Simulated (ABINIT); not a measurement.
# Quasiparticle gap of MgH2 (P4_2/mnm) in ABINIT, part 2 of 3

Aim: the G0W0 gap of MgH2 (P4_2/mnm) on PBE, step by step.

ABINIT 10.8.3; PBE and many-body steps on it, plane waves. Known limits of the many-body steps: not at the basis limit; coarse k mesh.

So far. Step 2 (Ground state): The gap is indirect, with the least direct gap 0.77 eV higher.

**3. Bands along the symmetry lines**

Level of this step: DFT, PBE, plane waves, norm-conserving pseudopotentials (ABINIT).

Levels along a band path, at the cheap level, show where the edges lie and whether the meshes to come will hold them.

File run.abi:

```
acell 3*1.0 Angstrom
rprim 
  4.516800000000 0.000000000000 0.000000000000
  0.000000000000 4.516800000000 0.000000000000
  0.000000000000 0.000000000000 3.020500000000
ntypat 2
znucl 12 1
natom 6
typat 1 1 2 2 2 2
xred 
  0.000000000000 0.000000000000 0.000000000000
  0.500000000000 0.500000000000 0.500000000000
  0.306000000000 0.306000000000 0.000000000000
  0.194000000000 0.806000000000 0.500000000000
  0.694000000000 0.694000000000 0.000000000000
  0.806000000000 0.194000000000 0.500000000000
pp_dirpath "pseudos"
pseudos "Mg.upf, H.upf"
ecut 38
iscf -2
irdden 1
kptopt 0
nkpt 75
kpt 
  0.00000000 0.00000000 0.00000000
  0.00000000 0.06250000 0.00000000
  0.00000000 0.12500000 0.00000000
  0.00000000 0.18750000 0.00000000
  0.00000000 0.25000000 0.00000000
  0.00000000 0.31250000 0.00000000
  0.00000000 0.37500000 0.00000000
  0.00000000 0.43750000 0.00000000
  0.00000000 0.50000000 0.00000000
  0.06250000 0.50000000 0.00000000
  0.12500000 0.50000000 0.00000000
  0.18750000 0.50000000 0.00000000
  0.25000000 0.50000000 0.00000000
  0.31250000 0.50000000 0.00000000
  0.37500000 0.50000000 0.00000000
  0.43750000 0.50000000 0.00000000
  0.50000000 0.50000000 0.00000000
  0.43750000 0.43750000 0.00000000
  0.37500000 0.37500000 0.00000000
  0.31250000 0.31250000 0.00000000
  0.25000000 0.25000000 0.00000000
  0.18750000 0.18750000 0.00000000
  0.12500000 0.12500000 0.00000000
  0.06250000 0.06250000 0.00000000
  0.00000000 0.00000000 0.00000000
  0.00000000 0.00000000 0.06250000
  0.00000000 0.00000000 0.12500000
  0.00000000 0.00000000 0.18750000
  0.00000000 0.00000000 0.25000000
  0.00000000 0.00000000 0.31250000
  0.00000000 0.00000000 0.37500000
  0.00000000 0.00000000 0.43750000
  0.00000000 0.00000000 0.50000000
  0.00000000 0.06250000 0.50000000
  0.00000000 0.12500000 0.50000000
  0.00000000 0.18750000 0.50000000
  0.00000000 0.25000000 0.50000000
  0.00000000 0.31250000 0.50000000
  0.00000000 0.37500000 0.50000000
  0.00000000 0.43750000 0.50000000
  0.00000000 0.50000000 0.50000000
  0.06250000 0.50000000 0.50000000
  0.12500000 0.50000000 0.50000000
  0.18750000 0.50000000 0.50000000
  0.25000000 0.50000000 0.50000000
  0.31250000 0.50000000 0.50000000
  0.37500000 0.50000000 0.50000000
  0.43750000 0.50000000 0.50000000
  0.50000000 0.50000000 0.50000000
  0.43750000 0.43750000 0.50000000
  0.37500000 0.37500000 0.50000000
  0.31250000 0.31250000 0.50000000
  0.25000000 0.25000000 0.50000000
  0.18750000 0.18750000 0.50000000
  0.12500000 0.12500000 0.50000000
  0.06250000 0.06250000 0.50000000
  0.00000000 0.00000000 0.50000000
  0.00000000 0.50000000 0.00000000
  0.00000000 0.50000000 0.06250000
  0.00000000 0.50000000 0.12500000
  0.00000000 0.50000000 0.18750000
  0.00000000 0.50000000 0.25000000
  0.00000000 0.50000000 0.31250000
  0.00000000 0.50000000 0.37500000
  0.00000000 0.50000000 0.43750000
  0.00000000 0.50000000 0.50000000
  0.50000000 0.50000000 0.00000000
  0.50000000 0.50000000 0.06250000
  0.50000000 0.50000000 0.12500000
  0.50000000 0.50000000 0.18750000
  0.50000000 0.50000000 0.25000000
  0.50000000 0.50000000 0.31250000
  0.50000000 0.50000000 0.37500000
  0.50000000 0.50000000 0.43750000
  0.50000000 0.50000000 0.50000000
istwfk *1
nband 19
nbdbuf 2
tolwfr 1e-08
nstep 40
prtwf 0
prtvol 0
indata_prefix "in"
outdata_prefix "out"
tmpdata_prefix "tmp"
```

Launch:

```
> OMP_NUM_THREADS=1 mpirun -n 8 abinit run.abi > log
```

Numbers of over 12 decimals in the logs are rounded to 6 here.

The program printed:

```text
.Version 10.8.3 of ABINIT. v10.8.2 released Aug 2026.

 Symmetries : space group P4_2/m n m (#136); Bravais tP (primitive tetrag.)
[... echo of the input left out ...]
== DATASET  1 ==================================================================
-   mpi_nproc: 8, omp_nthreads: 1 (-1 if OMP is not activated)

--- !DatasetInfo
iteration_state: {dtset: 1, }
dimensions: {natom: 6, nkpt: 75, mband: 19, nsppol: 1, nspinor: 1, nspden: 1, mpw: 4696, }
cutoff_energies: {ecut:  38.0, pawecutdg:  -1.0, }
electrons: {nelect:   2.40000000E+01, charge:   0.00000000E+00, occopt:   1.00000000E+00, tsmear:   1.00000000E-02, }

 Real(R)+Recip(G) space primitive vectors, cartesian coordinates (Bohr,Bohr^-1):
 R(1)=  8.5355150  0.0000000  0.0000000  G(1)=  0.1171575  0.0000000  0.0000000
 R(2)=  0.0000000  8.5355150  0.0000000  G(2)=  0.0000000  0.1171575  0.0000000
 R(3)=  0.0000000  0.0000000  5.7079178  G(3)=  0.0000000  0.0000000  0.1751952
 Unit cell volume ucvol=  4.1585044E+02 bohr^3
 Angles (23,13,12)=  9.00000000E+01  9.00000000E+01  9.00000000E+01 degrees

 getcut: wavevector=  0.0000  0.0000  0.0000  ngfft=  48  48  32
         ecut(hartree)=     38.000   => boxcut(ratio)=   2.02030

--- Pseudopotential description ------------------------------------------------
- Mg Generated using ONCVPSP code by D. R. Hamann
- 12.00000  10.00000  171031                  znucl, zion, pspdat
12 -101130 1 -1 1510                          pspcod,pspxc,lmax,lloc,mmax
     nproj     2     2
  pspatm : epsatm=    9.22893308
         --- l  ekb(1:nproj) -->
             0    2.250005   -0.808630
             1   -6.469357   -2.503313
 pspatm: atomic psp has been read  and splines computed

- H Generated using ONCVPSP code by D. R. Hamann
-  1.00000   1.00000  171031                  znucl, zion, pspdat
12 -101130 1 -1 1166                          pspcod,pspxc,lmax,lloc,mmax
     nproj     2     1
  pspatm : epsatm=    0.36186929
         --- l  ekb(1:nproj) -->
             0   -1.701123   -0.534484
             1   -0.503321
 pspatm: atomic psp has been read  and splines computed

--------------------------------------------------------------------------------

================================================================================
 prteigrs : about to open file out_EIG
 Non-SCF case, kpt    1 (  0.00000  0.00000  0.00000), residuals and eigenvalues=
  1.90E-09  1.82E-09  1.41E-09  5.53E-09  1.66E-09  4.14E-09  1.23E-09  4.50E-09
  5.70E-09  7.48E-10  3.52E-09  2.40E-09  3.38E-09  9.32E-09  3.34E-09  7.57E-09
[...]
-2.6905E+00 -2.6904E+00 -1.4698E+00 -1.4698E+00 -1.4690E+00 -1.4690E+00
 -1.4681E+00 -1.4680E+00 -2.1923E-01 -3.5928E-02 -3.5928E-02 -1.4231E-03
  1.9137E-01  2.0386E-01  3.5151E-01  3.5151E-01  4.1956E-01  4.2899E-01
  4.6543E-01
 Non-SCF case, kpt    2 (  0.00000  0.06250  0.00000), residuals and eigenvalues=
[...]
Non-SCF case, kpt   74 (  0.50000  0.50000  0.43750), residuals and eigenvalues=
[...]
5.3403E-01
 Non-SCF case, kpt   75 (  0.50000  0.50000  0.50000), residuals and eigenvalues=
[...]
-1.4689E+00 -1.4689E+00 -5.3121E-02 -5.3121E-02 -1.7354E-02 -1.7354E-02
  1.5791E-01  1.5791E-01  1.7039E-01  1.7039E-01  4.9203E-01  4.9203E-01
  5.4006E-01

--- !ResultsGS
iteration_state: {dtset: 1, }
comment   : Summary of ground state results
lattice_vectors:
- [  8.5355150,   0.0000000,   0.0000000, ]
- [  0.0000000,   8.5355150,   0.0000000, ]
- [  0.0000000,   0.0000000,   5.7079178, ]
lattice_lengths: [   8.53551,    8.53551,    5.70792, ]
lattice_angles: [ 90.000,  90.000,  90.000, ] # degrees, (23, 13, 12)
lattice_volume:   4.1585044E+02
convergence: {deltae:  0.000E+00, res2:  0.000E+00, residm:  9.977E-09, diffor:  0.000E+00, }
etotal    :  -1.21164268E+02
entropy   :   0.00000000E+00
fermie    :   1.47601763E-02
cartesian_stress_tensor: null
pressure_GPa: null
xred      :
- [  0.0000E+00,   0.0000E+00,   0.0000E+00, Mg]
- [  5.0000E-01,   5.0000E-01,   5.0000E-01, Mg]
- [  3.0600E-01,   3.0600E-01,   0.0000E+00,  H]
- [  1.9400E-01,   8.0600E-01,   5.0000E-01,  H]
- [  6.9400E-01,   6.9400E-01,   0.0000E+00,  H]
- [  8.0600E-01,   1.9400E-01,   5.0000E-01,  H]
cartesian_forces: null
force_length_stats: {min: null, max: null, mean: null, }

 Integrated electronic density in atomic spheres:
 ------------------------------------------------
 Atom  Sphere_radius  Integrated_density
[...]
================================================================================

 ----iterations are completed or convergence reached----

 Mean square residual over all n,k,spin=   38.705E-10; max=  99.769E-10
 reduced coordinates (array xred) for    6 atoms
[...]
cartesian coordinates (angstrom) at end:
    1      0.000000     0.000000     0.000000
    2      2.258400     2.258400     1.510250
    3      1.382141     1.382141     0.000000
    4      0.876259     3.640541     1.510250
    5      3.134659     3.134659     0.000000
    6      3.640541     0.876259     1.510250
 length scales=  1.889726125908  1.889726125908  1.889726125908 bohr
              =  1.000000000000  1.000000000000  1.000000000000 angstroms
 prteigrs : about to open file out_EIG
 Eigenvalues (hartree) for nkpt=  75  k points:
 kpt#   1, nband= 19, wtk=  1.00000, kpt=  0.0000  0.0000  0.0000 (reduced coord)
[...]
kpt#   2, nband= 19, wtk=  1.00000, kpt=  0.0000  0.0625  0.0000 (reduced coord)
[...]
kpt#   3, nband= 19, wtk=  1.00000, kpt=  0.0000  0.1250  0.0000 (reduced coord)
[...]
kpt#  74, nband= 19, wtk=  1.00000, kpt=  0.5000  0.5000  0.4375 (reduced coord)
[...]
0.48732    0.48732    0.53403
 kpt#  75, nband= 19, wtk=  1.00000, kpt=  0.5000  0.5000  0.5000 (reduced coord)
  -2.69036   -2.69036   -1.46959   -1.46959   -1.46930   -1.46930   -1.46891   -1.46891
  -0.05312   -0.05312   -0.01735   -0.01735    0.15791    0.15791    0.17039    0.17039
   0.49203    0.49203    0.54006

== END DATASET(S) ==============================================================
================================================================================

 -outvars: echo values of variables after computation  --------
            nband          19
             nkpt          75
          spgroup         136
 [... the other variables as echoed above ...]

 Calculation completed.
```

The job ended after 7.9 s (8 MPI ranks of Arm Neoverse V2, shared host; peak memory 0.58 GiB).

Numbers from this step:

```
gap                        : 3.756 eV
k of the valence top       : 0, 0.25, 0
k of the conduction bottom : 0.375, 0.375, 0.5
least direct gap           : 4.523 eV
```

The gap is 3.756 eV, −0.139 eV from the run before at this level.

Electronic bands along the path, in eV, zero at the top of the highest filled band:

```csv
point,band 9,band 10,band 11,band 12,band 13,band 14,band 15,band 16
Γ,-6.37,-1.38,-1.38,-0.44,4.81,5.15,9.16,9.16
halfway,-5.96,-2.94,-1.11,0.00,4.80,6.52,7.18,10.09
X,-4.76,-4.76,-0.45,-0.45,5.38,5.38,10.13,10.13
halfway,-4.40,-4.40,-1.46,-1.46,6.82,6.82,10.29,10.29
M,-3.71,-3.71,-2.65,-2.65,9.11,9.11,9.16,9.16
halfway,-5.55,-2.94,-2.11,-0.32,5.76,6.86,8.16,10.09
Γ,-6.37,-1.38,-1.38,-0.44,4.81,5.15,9.16,9.16
halfway,-5.45,-0.80,-0.80,-0.66,5.18,5.83,7.65,9.03
Z,-2.96,-2.96,-0.02,-0.02,6.29,6.29,6.86,6.86
halfway,-2.68,-2.68,-0.42,-0.42,5.37,5.37,7.34,7.34
R,-2.23,-2.23,-1.01,-1.01,5.20,5.20,6.87,6.87
halfway,-2.06,-2.06,-0.93,-0.93,4.28,4.28,5.41,5.41
A,-1.85,-1.85,-0.87,-0.87,3.90,3.90,4.23,4.23
halfway,-2.47,-2.39,-0.70,-0.49,4.18,5.07,6.00,6.68
Z,-2.96,-2.96,-0.02,-0.02,6.29,6.29,6.86,6.86
jump to X,-4.76,-4.76,-0.45,-0.45,5.38,5.38,10.13,10.13
halfway,-3.91,-3.91,-0.26,-0.26,5.88,5.88,7.33,7.33
R,-2.23,-2.23,-1.01,-1.01,5.20,5.20,6.87,6.87
jump to M,-3.71,-3.71,-2.65,-2.65,9.11,9.11,9.16,9.16
halfway,-2.95,-2.95,-1.95,-1.95,6.46,6.46,6.82,6.82
A,-1.85,-1.85,-0.87,-0.87,3.90,3.90,4.23,4.23
```

The electronic bands as a text plot (rows in eV, shown from -8.0 to 7.9 only):

```
    7.5 |           ++       +++   ++          +++   +++    +
    6.9 |  +    +     +        ++++  ++       +++++     ++   +
    6.2 |  ++  +     + +      +  +     +      + +++  +       +
    5.5 | +  ++       +++  +++ ++ +++   +    + + + ++ ++      +
    4.9 |+++++          ++++ ++      +++ +   ++++       ++     +
    4.2 |                               +++++ +                 +
    3.6 |                                 ++++
    2.9 |
    2.2 |
    1.6 |
    0.9 |
    0.3 |  *           **        *               **
   -0.4 |** ***       *  ******** ***        ***** *****
   -1.1 |****  *     *   ******      *********          **     **
   -1.7 |**     *   *  **      *         ****                ** *
   -2.4 |        ********       *  ******    ***        ***** **
   -3.0 |  *         **          **             ***    *    **
   -3.7 |   *    ****           *                    **   **
   -4.4 |    * **  **          *                    *
   -5.0 |    **      *        *                    *
   -5.7 |  **         **    **
   -6.3 |**             ****
   -7.0 |
   -7.7 |
         Γ   X    M      Γ       Z    R    A     Z|X    R|M     A
```

**4. Empty states on the mesh, 4×4×4 mesh, 91 bands**

The sums over transitions need many empty states on a uniform mesh; this step solves for them.

File run.abi:

```
acell 3*1.0 Angstrom
rprim 
  4.516800000000 0.000000000000 0.000000000000
  0.000000000000 4.516800000000 0.000000000000
  0.000000000000 0.000000000000 3.020500000000
ntypat 2
znucl 12 1
natom 6
typat 1 1 2 2 2 2
xred 
  0.000000000000 0.000000000000 0.000000000000
  0.500000000000 0.500000000000 0.500000000000
  0.306000000000 0.306000000000 0.000000000000
  0.194000000000 0.806000000000 0.500000000000
  0.694000000000 0.694000000000 0.000000000000
  0.806000000000 0.194000000000 0.500000000000
pp_dirpath "pseudos"
pseudos "Mg.upf, H.upf"
ecut 38
ngkpt 4 4 4
nshiftk 1
shiftk 0 0 0
kptopt 1
chksymbreak 0
iscf -2
irdden 1
istwfk *1
nband 91
nbdbuf 8
tolwfr 1e-09
nstep 60
prtvol 0
indata_prefix "in"
outdata_prefix "out"
tmpdata_prefix "tmp"
```

The program printed:

```text
.Version 10.8.3 of ABINIT. v10.8.2 released Aug 2026.

 Symmetries : space group P4_2/m n m (#136); Bravais tP (primitive tetrag.)
[... echo of the input left out ...]
== DATASET  1 ==================================================================
-   mpi_nproc: 8, omp_nthreads: 1 (-1 if OMP is not activated)

--- !DatasetInfo
iteration_state: {dtset: 1, }
dimensions: {natom: 6, nkpt: 18, mband: 91, nsppol: 1, nspinor: 1, nspden: 1, mpw: 4696, }
cutoff_energies: {ecut:  38.0, pawecutdg:  -1.0, }
electrons: {nelect:   2.40000000E+01, charge:   0.00000000E+00, occopt:   1.00000000E+00, tsmear:   1.00000000E-02, }

 Real(R)+Recip(G) space primitive vectors, cartesian coordinates (Bohr,Bohr^-1):
 R(1)=  8.5355150  0.0000000  0.0000000  G(1)=  0.1171575  0.0000000  0.0000000
 R(2)=  0.0000000  8.5355150  0.0000000  G(2)=  0.0000000  0.1171575  0.0000000
 R(3)=  0.0000000  0.0000000  5.7079178  G(3)=  0.0000000  0.0000000  0.1751952
 Unit cell volume ucvol=  4.1585044E+02 bohr^3
 Angles (23,13,12)=  9.00000000E+01  9.00000000E+01  9.00000000E+01 degrees

 getcut: wavevector=  0.0000  0.0000  0.0000  ngfft=  48  48  32
         ecut(hartree)=     38.000   => boxcut(ratio)=   2.02030

--- Pseudopotential description ------------------------------------------------
- Mg Generated using ONCVPSP code by D. R. Hamann
- 12.00000  10.00000  171031                  znucl, zion, pspdat
12 -101130 1 -1 1510                          pspcod,pspxc,lmax,lloc,mmax
     nproj     2     2
  pspatm : epsatm=    9.22893308
         --- l  ekb(1:nproj) -->
             0    2.250005   -0.808630
             1   -6.469357   -2.503313
 pspatm: atomic psp has been read  and splines computed

- H Generated using ONCVPSP code by D. R. Hamann
-  1.00000   1.00000  171031                  znucl, zion, pspdat
12 -101130 1 -1 1166                          pspcod,pspxc,lmax,lloc,mmax
     nproj     2     1
  pspatm : epsatm=    0.36186929
         --- l  ekb(1:nproj) -->
             0   -1.701123   -0.534484
             1   -0.503321
 pspatm: atomic psp has been read  and splines computed

--------------------------------------------------------------------------------

================================================================================
 prteigrs : about to open file out_EIG
 Non-SCF case, kpt    1 (  0.00000  0.00000  0.00000), residuals and eigenvalues=
  1.94E-10  1.67E-10  1.57E-10  1.41E-10  1.15E-10  1.46E-10  2.29E-10  1.21E-10
  2.93E-11  5.28E-11  9.28E-10  3.79E-11  3.41E-10  5.74E-11  7.20E-11  6.59E-10
  3.36E-11  4.02E-11  6.49E-10  4.99E-11  6.43E-10  4.37E-11  3.74E-11  4.43E-10
[...]
-2.6905E+00 -2.6904E+00 -1.4698E+00 -1.4698E+00 -1.4690E+00 -1.4690E+00
 -1.4681E+00 -1.4680E+00 -2.1923E-01 -3.5928E-02 -3.5928E-02 -1.4231E-03
  1.9137E-01  2.0386E-01  3.5151E-01  3.5151E-01  4.1956E-01  4.2899E-01
[...]
2.2270E+00  2.2270E+00  2.2280E+00  2.2905E+00  2.2975E+00  2.2975E+00
  2.3233E+00  2.3468E+00  2.3715E+00  2.3715E+00  2.3719E+00  2.4370E+00
  2.4627E+00
 prteigrs : prtvol=0 or 1, do not print more k-points.

--- !ResultsGS
iteration_state: {dtset: 1, }
comment   : Summary of ground state results
lattice_vectors:
- [  8.5355150,   0.0000000,   0.0000000, ]
- [  0.0000000,   8.5355150,   0.0000000, ]
- [  0.0000000,   0.0000000,   5.7079178, ]
lattice_lengths: [   8.53551,    8.53551,    5.70792, ]
lattice_angles: [ 90.000,  90.000,  90.000, ] # degrees, (23, 13, 12)
lattice_volume:   4.1585044E+02
convergence: {deltae:  0.000E+00, res2:  0.000E+00, residm:  9.987E-10, diffor:  0.000E+00, }
etotal    :  -1.21164268E+02
entropy   :   0.00000000E+00
fermie    :   1.47601763E-02
cartesian_stress_tensor: null
pressure_GPa: null
xred      :
- [  0.0000E+00,   0.0000E+00,   0.0000E+00, Mg]
- [  5.0000E-01,   5.0000E-01,   5.0000E-01, Mg]
- [  3.0600E-01,   3.0600E-01,   0.0000E+00,  H]
- [  1.9400E-01,   8.0600E-01,   5.0000E-01,  H]
- [  6.9400E-01,   6.9400E-01,   0.0000E+00,  H]
- [  8.0600E-01,   1.9400E-01,   5.0000E-01,  H]
cartesian_forces: null
force_length_stats: {min: null, max: null, mean: null, }

 Integrated electronic density in atomic spheres:
 ------------------------------------------------
 Atom  Sphere_radius  Integrated_density
[...]
================================================================================

 ----iterations are completed or convergence reached----

 Mean square residual over all n,k,spin=   33.137E-11; max=  99.874E-11
 reduced coordinates (array xred) for    6 atoms
[...]
0.806000000000      0.194000000000      0.500000000000

 cartesian coordinates (angstrom) at end:
    1      0.000000     0.000000     0.000000
    2      2.258400     2.258400     1.510250
    3      1.382141     1.382141     0.000000
    4      0.876259     3.640541     1.510250
    5      3.134659     3.134659     0.000000
    6      3.640541     0.876259     1.510250
 length scales=  1.889726125908  1.889726125908  1.889726125908 bohr
              =  1.000000000000  1.000000000000  1.000000000000 angstroms
 prteigrs : about to open file out_EIG
 Eigenvalues (hartree) for nkpt=  18  k points:
 kpt#   1, nband= 91, wtk=  0.01563, kpt=  0.0000  0.0000  0.0000 (reduced coord)
[...]
1.95374    1.95374    1.96135    2.06026    2.13316    2.22096    2.22699    2.22699
   2.22804    2.29047    2.29747    2.29747    2.32335    2.34679    2.37151    2.37151
   2.37187    2.43699    2.46270
 prteigrs : prtvol=0 or 1, do not print more k-points.

== END DATASET(S) ==============================================================
================================================================================

 -outvars: echo values of variables after computation  --------
            nband          91
             nkpt          18
          spgroup         136
 [... the other variables as echoed above ...]

 Calculation completed.
```

Elapsed: 20 s, on 8 MPI ranks; peak memory 0.62 GiB; 2.7 min of CPU time.

Numbers from this step:

| Property | Result |
| --- | --- |
| gap | 3.895 eV |
| k of the valence top | 0.25, 0, 0 |
| k of the conduction bottom | 0.5, 0.5, 0.5 |
| least direct gap | 4.666 eV |
| k points computed | 18 |
| lowest point of the top converged band, above the valence top | 55.9213 eV |

On this mesh the gap is 3.895 eV.

(Part 2 of 3 ends here.)

[Paths, hosts, dates, memory and timing lines, banners, echoed tables and standing remarks are left out of the program output.]

[Logs are printed without paths, hosts, clocks, repeated set-up lines and the standing remarks that a program may print on its own settings, such as how far it seeks lower states.]

[Runs of the session that timed out or met a known fault of the program may be left out.]

[Hosts, paths, dates, database ids (printed as entryN), source tags and the programs' standing remarks are cut or masked in the printed files.]

[G0W0 gaps are taken among the corrected bands and points alone; a level outside them can change the order at an edge.]

[Where the unnamed code stands beside ABINIT at settings called matched, ABINIT's density can come from a denser mesh and the files from another edition; pairs whose starting gaps differed by over 0.03 eV were left out, so agreement reads better than it is.]
